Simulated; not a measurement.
# Ti_Zr (0) in a 96-atom cell of ZrO2 (P2_1/c), part 2 of 2

One charge state (0) of a substitutional impurity in ZrO2 (P2_1/c), run in a cell of 96 host atoms with 1 Zr taken out and 1 Ti put in.

Plane-wave PAW DFT, r2SCAN; relaxation and single points of a defect supercell.

So far: The starting structure; Geometry, r2SCAN.

## Step 3: Single point

Level of this step: plane-wave PAW DFT, r2SCAN; single point of a neutral defect supercell on the structure relaxed with r2SCAN; PAW set soft_1.

Defect states can disperse in a cell of this size, so the energy is taken again at a 2×2×2 shifted mesh, on the relaxed structure. This run also reports how far each state near the gap is spread.

The sampling is now a 2×2×2 shifted mesh.

q0.point/input.yaml

```yaml
crystal:
  checkpoint: "../q0.relax.run"
  host: checkpoint
basis:
  ecutwfc: 500
  xc_grid: 2
hamiltonian:
  xc: r2scan
  pseudopotentials: { kind: paw, paw: { folder: soft_1 } }
kpoints:
  mp_grid: { grid: [2, 2, 2], shift: [0.5, 0.5, 0.5] }
scf:
  occupations: { method: fermi_dirac, width: 0.01 }
  max_iter: 80
output:
  forces: true
  eigenvalues: true
  charged_corrections:
    epsilon: [[5.41, 0.0, 0.17], [0.0, 5.46, 0.0], [0.17, 0.0, 5.06]]
    static_epsilon: [[24.57, 0.0, 1.56], [0.0, 22.75, 0.0], [1.56, 0.0, 17.9]]
    defect_position: [0.638072, 0.521056, 0.60488]
  eigenstates: { localisation: true }
  populations: true
  band_densities: [{ bands: [v1, v1] }, { bands: [c1, c1] }]
  write_density: true
  write_potential: true
  volumetric_format: npy
  elf: true
checkpoint:
  read: "../q0.relax.run"
  write: "../q0.point.run"
  compress: false
  write_wavefunctions: false
  write_every: 100000
```

Run with:

```sh
> dft run input.yaml --threads 8 --pin off --max-ram 15073MiB --backend cpu --events-out ev --progress --plain --runs-dir out
```

Numbers of over 12 decimals in the logs are rounded to 6 here.

The log of the run:

```text
[...]
crystal.checkpoint: the structure is that of <dir>, a `relax` run, at its step 7: its result, under r2scan at a charge of 0 e; 96 atoms read, 0 with a starting moment; crystal.structure_sha256 for this input is
[...]
Crystal: 96 atoms, lattice volume = 1132.759 Å³
Basis set: ecut = 500 eV, 28759 PW (Γ), exchange–correlation on 160×160×160 points (8 copies of the dense FFT grid, shifted against one another)
Bands: 480, of which v1, the nominal top of the filled ones, is band 384 counted from 1 (383 counted from 0)
Symmetry: 1 space group operations
[...]
k-points: 4 of 8 (time reversal used)
[...]
Stability of the state it starts from, as read at its close in the unpolarized treatment: not read negative (Ritz values of 1 − χ₀K, real part plus size of imaginary part, from 0.95 to 1.2, by its mixing steps under no symmetry)
[...]
SCF iter   5: F=-169131.855223 eV  HF=-169131.855223 eV  |F-HF|=2.44e-9  |Δ(HF+E_count)|=   8.09e-9  Δρ=1.34e-6  dr2=1.24e-8  dr2_τ=1.34e-9  ethr=1.30e-11  ⟨swp⟩=10.2  Hψ=11356  notcnv=0
SCF 1 converged in 5 iterations: F = -169131.855223 eV  dr2 = 1.24e-8
[...]
SCF converged after 5 iterations
Free energy (F): -169131.855223 eV
[...]
Internal energy: -169131.855223 eV  (E = F + TS)
E sigma→0 (E₀):  -169131.855223 eV
Fermi energy:    11.591520 eV
[...]
--- Forces (eV/Å), atoms counted from 1 ---
  atom   1  Zr    -0.01839622    -0.00227707    -0.02025840
  atom   2  Zr    -0.00258523     0.00164510     0.00420292
  [... 21 atoms left out ...]
  atom  24  O      0.00785343    -0.00626559     0.00458003
  [... 33 atoms left out ...]
  atom  58  O      0.00278705     0.00196776    -0.00294392
  [... 9 atoms left out ...]
  atom  68  O      0.00280626    -0.00129180     0.00827272
  [... 6 atoms left out ...]
  atom  75  Zr     0.00323120    -0.00090941    -0.00536618
  [... 1 atom left out ...]
  atom  77  O     -0.00151188     0.00717141     0.00003942
  [... 10 atoms left out ...]
  atom  88  Ti     0.00367078     0.00453721     0.00170093
  [... 1 atom left out ...]
  atom  90  O      0.00893178    -0.00347852    -0.00053912
  atom  91  O      0.00478694    -0.00165636     0.00455641
  [... 1 atom left out ...]
  atom  93  O      0.00173934     0.00121998    -0.00042610
  [... 3 atoms left out ...]
  max |Σ_I F_I| component: 9.11e-4 eV/Å
--- Band table (eV) ---
[...]
[... further k-points left out ...]
--- Löwdin populations: 96 sites ---
  site symbol       q [e]
     0     Zr     10.4453
     1     Zr     10.4453
  [... 21 atoms left out ...]
    23      O      6.6931
  [... 33 atoms left out ...]
    57      O      6.7525
  [... 9 atoms left out ...]
    67      O      6.7683
  [... 6 atoms left out ...]
    74     Zr     10.4426
  [... 1 atom left out ...]
    76      O      6.6926
  [... 10 atoms left out ...]
    87     Ti     10.4936
  [... 1 atom left out ...]
    89      O      6.6870
    90      O      6.7640
  [... 1 atom left out ...]
    92      O      6.7469
  [... 3 atoms left out ...]
  spilling = 0.004147 (of n_electrons = 768.000000)
--- Band densities, each state counted as filled ---
  window                                       electrons  max residual (eV)  cut levels
  bands: [v1, v1]                               2.000000             1.2e-9           0
  bands: [c1, c1]                               2.000000             3.2e-4           0
```

Elapsed: 3 min, on 8 threads of Arm Neoverse V1, shared host; peak memory 11 GiB.

Under r2SCAN at a 2×2×2 shifted mesh the largest force component on this structure is 0.02 eV/Å.

From eigenstates.tsv, first k-point; energies on the run's zero. The participation number counts the atoms that a state is spread over, of 96; bands count from 0.

| spin | band | energy (eV) | occupation | participation | largest share on | share |
| --- | --- | --- | --- | --- | --- | --- |
| both | 378 | 9.493 | 2.00 | 44.9 | O93 | 0.05 |
| both | 379 | 9.526 | 2.00 | 48.7 | O42 | 0.04 |
| both | 380 | 9.598 | 2.00 | 62.3 | O18 | 0.04 |
| both | 381 | 9.636 | 2.00 | 44.1 | O95 | 0.05 |
| both | 382 | 9.800 | 2.00 | 24.6 | O24 | 0.07 |
| both | 383 | 9.845 | 2.00 | 24.4 | O96 | 0.06 |
| both | 384 | 13.333 | 0.00 | 1.8 | Ti88 | 0.75 |
| both | 385 | 13.512 | 0.00 | 2.1 | Ti88 | 0.68 |
| both | 386 | 13.871 | 0.00 | 2.0 | Ti88 | 0.70 |
| both | 387 | 14.230 | 0.00 | 60.2 | Ti88 | 0.03 |
| both | 388 | 14.329 | 0.00 | 61.3 | Zr73 | 0.03 |

Under r2SCAN at the first k-point of a 2×2×2 shifted mesh, the highest filled state is spread over 24 of 96 atoms, and the lowest empty one, 3.49 eV above it, is spread over 2 of 96 atoms.

Valence electrons by atom (Löwdin), nearest atoms first, with the excess over far atoms of the same element, which can also hold differences between inequivalent host sites (the log counts sites from 0):

| atom | distance from the centre (Å) | electrons | excess |
| --- | --- | --- | --- |
| Ti88 | 0.11 | 10.494 | - |
| O90 | 1.95 | 6.687 | -0.042 |
| O24 | 1.98 | 6.693 | -0.036 |
| O68 | 2.03 | 6.768 | 0.039 |
| O91 | 2.07 | 6.764 | 0.035 |
| O77 | 2.08 | 6.693 | -0.036 |
| O58 | 2.29 | 6.753 | 0.024 |
| O93 | 2.29 | 6.747 | 0.018 |

Smooth density of the highest filled band in the ab plane at fractional z = 0.605, through the centre, with atoms of Zr and O and Ti within 0.45 Å of it.

Values in units of 1e-2 Å⁻³, 13 rows by 16 columns, each cell a mean:
```
0.8 0.1 0.0 0.0 0.0 0.0 0.2 0.7 0.1 0.0 0.0 0.0 0.0 0.2 2.3 9.8
1.2 0.1 0.0 0.0 0.0 0.0 0.1 0.3 0.1 0.0 0.0 0.0 0.0 0.1 0.5 2.3
0.1 0.1 0.0 0.0 0.0 0.0 0.0 0.0 0.0 0.0 0.0 0.0 0.0 0.0 0.0 0.2
1.3 0.8 0.1 0.0 0.0 0.0 0.0 0.0 0.1 0.1 0.0 0.0 0.0 0.0 0.0 0.2
0.8 0.6 0.1 0.0 0.0 0.0 0.0 0.0 0.1 0.1 0.0 0.0 0.0 0.0 0.0 0.1
0.0 0.0 0.0 0.0 0.0 0.0 0.0 0.0 0.0 0.0 0.0 0.0 0.0 0.0 0.0 0.1
0.5 0.0 0.0 0.0 0.0 0.0 0.1 0.4 0.1 0.0 0.0 0.0 0.0 0.1 0.9 2.9
1.1 0.1 0.0 0.0 0.0 0.0 0.1 1.0 0.2 0.0 0.0 0.0 0.0 0.1 1.5 7.2
0.6 0.1 0.0 0.0 0.0 0.0 0.0 0.1 0.1 0.0 0.0 0.0 0.0 0.0 0.1 0.5
0.5 0.3 0.1 0.0 0.0 0.0 0.0 0.0 0.0 0.0 0.0 0.0 0.0 0.0 0.0 0.1
1.9 1.2 0.2 0.0 0.0 0.0 0.0 0.0 0.2 0.1 0.0 0.0 0.0 0.0 0.0 0.2
0.2 0.1 0.1 0.0 0.0 0.0 0.0 0.0 0.0 0.0 0.0 0.0 0.0 0.0 0.0 0.1
0.1 0.1 0.0 0.0 0.0 0.0 0.0 0.0 0.0 0.0 0.0 0.0 0.0 0.0 0.2 0.5
```
Columns run along a (10.3 Å), rows up along b (10.5 Å). Atoms in or near the plane, at fractional coordinates: Zr at (0.36, 0.27), Zr at (0.14, 0.02), O at (0.47, 0.42), Zr at (0.36, 0.77), Zr at (0.14, 0.52), O at (0.47, 0.91), Zr at (0.86, 0.27), Zr at (0.64, 0.02), O at (0.97, 0.42), Zr at (0.86, 0.77), Ti at (0.63, 0.53), O at (0.97, 0.92).

Smooth density of the lowest empty band in the ab plane at fractional z = 0.605, through the centre, with atoms of Zr and O and Ti within 0.45 Å of it.

Ten steps, logarithmic in the rise over the least value, from '_' (0.0 Å⁻³) to '@' (1.4 Å⁻³), each cell a mean:
```
__________________________________________________________
__________________________________________________________
__________________________________________________________
__________________________________________________________
__________________________________________________________
__________________________________________________________
__________________________________________________________
__________________________......__________________________
____________________________________::::__________________
______________________________::==--++==..________________
____________________________..++%%@@@@%%**==::____________
____________________________..==%%@@@@@@@@**--..__________
________________________....____..++******==::..__________
__________________________....__..----__::....____________
__________________________::--..__________________________
________________________....::____________________________
________________________......____________________________
__________________________________________________________
__________________________________________________________
__________________________________________________________
__________________________________________________________
__________________________________________________________
__________________________________________________________
__________________________________________________________
```
Columns run along a (10.3 Å), rows up along b (10.5 Å). Atoms in or near the plane, at fractional coordinates: Zr at (0.36, 0.27), Zr at (0.14, 0.02), O at (0.47, 0.42), Zr at (0.36, 0.77), Zr at (0.14, 0.52), O at (0.47, 0.91), Zr at (0.86, 0.27), Zr at (0.64, 0.02), O at (0.97, 0.42), Zr at (0.86, 0.77), Ti at (0.63, 0.53), O at (0.97, 0.92).

Valence density in the ab plane at fractional z = 0.605, through the centre, with atoms of Zr and O and Ti within 0.45 Å of it. It is the smooth field of the valence electrons, not physical close to the nuclei.

Ten steps, logarithmic in the rise over the least value, from '0' (0 e/Å³) to '9' (10 e/Å³), each cell a mean:
```
54577641000245544677531001356
74334321101368864344211012578
64211112112367753111121113577
42000112345545431000112344445
10000012467753210000013677632
11000002577752110000013677642
33210001466642332100013566533
54320012333323454310112343223
44322122332112454321123321113
23456532221001234565323321001
13678752110001125898521110001
24687752000012336999620000122
54577641000246655676410001356
75334321101368864332211012578
64211112112357763111111123477
32000112345544431000112455444
10000012467753210000013677642
11000002577753111000014677642
33210001356643333100013566533
55320012233323454210012333224
44322122332112444322123321123
23456532221001233565422211011
13677752110000125777642100001
24787752000012235788741000122
```
Columns run along a (10.3 Å), rows up along b (10.5 Å). Atoms in or near the plane, at fractional coordinates: Zr at (0.36, 0.27), Zr at (0.14, 0.02), O at (0.47, 0.42), Zr at (0.36, 0.77), Zr at (0.14, 0.52), O at (0.47, 0.91), Zr at (0.86, 0.27), Zr at (0.64, 0.02), O at (0.97, 0.42), Zr at (0.86, 0.77), Ti at (0.63, 0.53), O at (0.97, 0.92).

From the caveats of place-levels on the r2SCAN run of this state at a 2×2×2 shifted mesh, each cut to its opening words:

- charge 0: its displacements don't fall off away from the defect: farther atoms stand 0.012 Å off the host's places

## Step 4: Summary of results

| Property | Result |
| --- | --- |
| charge | 0 |
| total moment | none, the run has no spin polarisation |
| energy gained in the first finished relaxation of this state as set up | 2.47 eV, from the randomly displaced start |
| largest displacement from the ideal sites | 0.12 Å |
| neighbours of Ti88 | O 1.87, O 1.92, O 2.02, O 2.10, O 2.11, O 2.33, O 2.35 Å |
| move of Ti88 off its site | 0.11 Å |
| highest filled state at the first k-point | spread over 24 of 96 atoms |
| lowest empty state at the first k-point | 3.49 eV above it, spread over 2 of 96 atoms |

What this shows: At charge 0 the cell relaxes by 2.47 eV from its start (a figure that depends in part on that start) in its first finished relaxation; after the last one (r2SCAN) atoms stand up to 0.12 Å from the ideal sites; at the first k-point the highest filled state is spread over 24 of 96 atoms and the lowest empty one lies 3.49 eV above it. place-levels (r2SCAN) holds charge 0 at 0 μB, and puts (+1/0) at -0.04 eV (with band filling) and (0/−1) at 3.33 eV above the valence top, with a gap of 4.16 eV. The energy fell by 2.468 eV from the randomly displaced start; against the sites as typed, O68 ends farthest off, by 0.12 Å, once the mean shift is taken out. Keep in mind: r2SCAN makes the gap too small and tends to spread out bound carriers.

[Logs are printed without paths, hosts, clocks, repeated set-up lines and the standing remarks that a program may print on its own settings, such as how far it seeks lower states.]

[Hosts, paths, dates, database ids (printed as entryN), source tags and the programs' standing remarks are cut or masked in the printed files.]

[A defect's name tells the site on which it was built; relaxed atoms can leave that site.]

[For some hosts the program warned that the k-mesh of the response run may be too coarse for force constants and the static dielectric constant; such warnings are not shown here.]
